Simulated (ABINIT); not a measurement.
PbI2 (P-3m1), treated twice.

```
Pb I
1.0
     4.55500    0.00000    0.00000
    -2.27750    3.94475    0.00000
     0.00000    0.00000    6.97700
Pb I
1 2
Cartesian
  0.0000 0.0000 0.0000
  0.0000 2.6298 1.8489
  2.2775 1.3149 5.1281
```

The cell and positions come from the Crystallography Open Database and are kept as given unless a step says otherwise. Spin-orbit coupling is left out unless a run names it.

The first (ABINIT, G0W0 on PBE, norm-conserving files, 3×3×1 mesh, 87 bands, screening to 87.1 eV, Godby-Needs plasmon pole) moved the gap on the mesh from 2.80 eV to 3.55 eV.

What gap does the second give (ABINIT, QSGW on PBE, norm-conserving files, 3×3×1 mesh, 87 bands, screening to 87.1 eV, Godby-Needs plasmon pole, carried to self-consistency)?

3.82 eV, that is +0.26 eV from the first. Updating levels and orbitals weakens the screening, and without vertex terms the gap overshoots.

A denser mesh or path gives a starting gap of 2.23 eV: the GW mesh misses a band edge, so its gaps are not the fundamental one.

The 3×3×1 mesh is coarse for this cell, which bears on the long-range parts of exchange and screening.

Measured cost of this study's runs, whether or not they are used above (ABINIT, PBE, PbI2, 3 atoms, cutoff 34 Ha), on shared hosts:

| run | k-mesh | bands | screening cutoff | frequencies | hardware | runs | wall time |
| --- | --- | --- | --- | --- | --- | --- | --- |
| SCF | 6×6×4 | – | – | – | 4 MPI ranks of Arm Neoverse V1 | 1 | 1.9 min |
| states at fixed density | 3×3×1 | 95 | – | – | 3 MPI ranks of Arm Neoverse V1 | 1 | 29 s |
| screening | 3×3×1 | 87 | 3.2 Ha | plasmon pole | 4 MPI ranks of Arm Neoverse V1 | 1 | 15 s |
| G0W0 self-energy | 3×3×1 | 87 | 3.2 Ha | plasmon pole | 4 MPI ranks of Arm Neoverse V1 | 1 | 7 s |
| QSGW self-energy, one cycle | 3×3×1 | 87 | 3.2 Ha | plasmon pole | 4 MPI ranks of Arm Neoverse V1 | 5 | 19 s each |
| screening, one cycle | 3×3×1 | 87 | 3.2 Ha | plasmon pole | 4 MPI ranks of Arm Neoverse V1 | 8 | 6.1 to 12 s each |

Each time is that of one step. Some steps read the files of earlier runs, which need not all be listed here.

[Paths, hosts, dates, memory and timing lines, banners, echoed tables and standing remarks are left out of the program output.]

[Logs are printed without paths, hosts, clocks, repeated set-up lines and the standing remarks that a program may print on its own settings, such as how far it seeks lower states.]

[Runs of the session that timed out or met a known fault of the program may be left out.]

[Hosts, paths, dates, database ids (printed as entryN), source tags and the programs' standing remarks are cut or masked in the printed files.]

[G0W0 gaps are taken among the corrected bands and points alone; a level outside them can change the order at an edge.]

[Where the unnamed code stands beside ABINIT at settings called matched, ABINIT's density can come from a denser mesh and the files from another edition; pairs whose starting gaps differed by over 0.03 eV were left out, so agreement reads better than it is.]
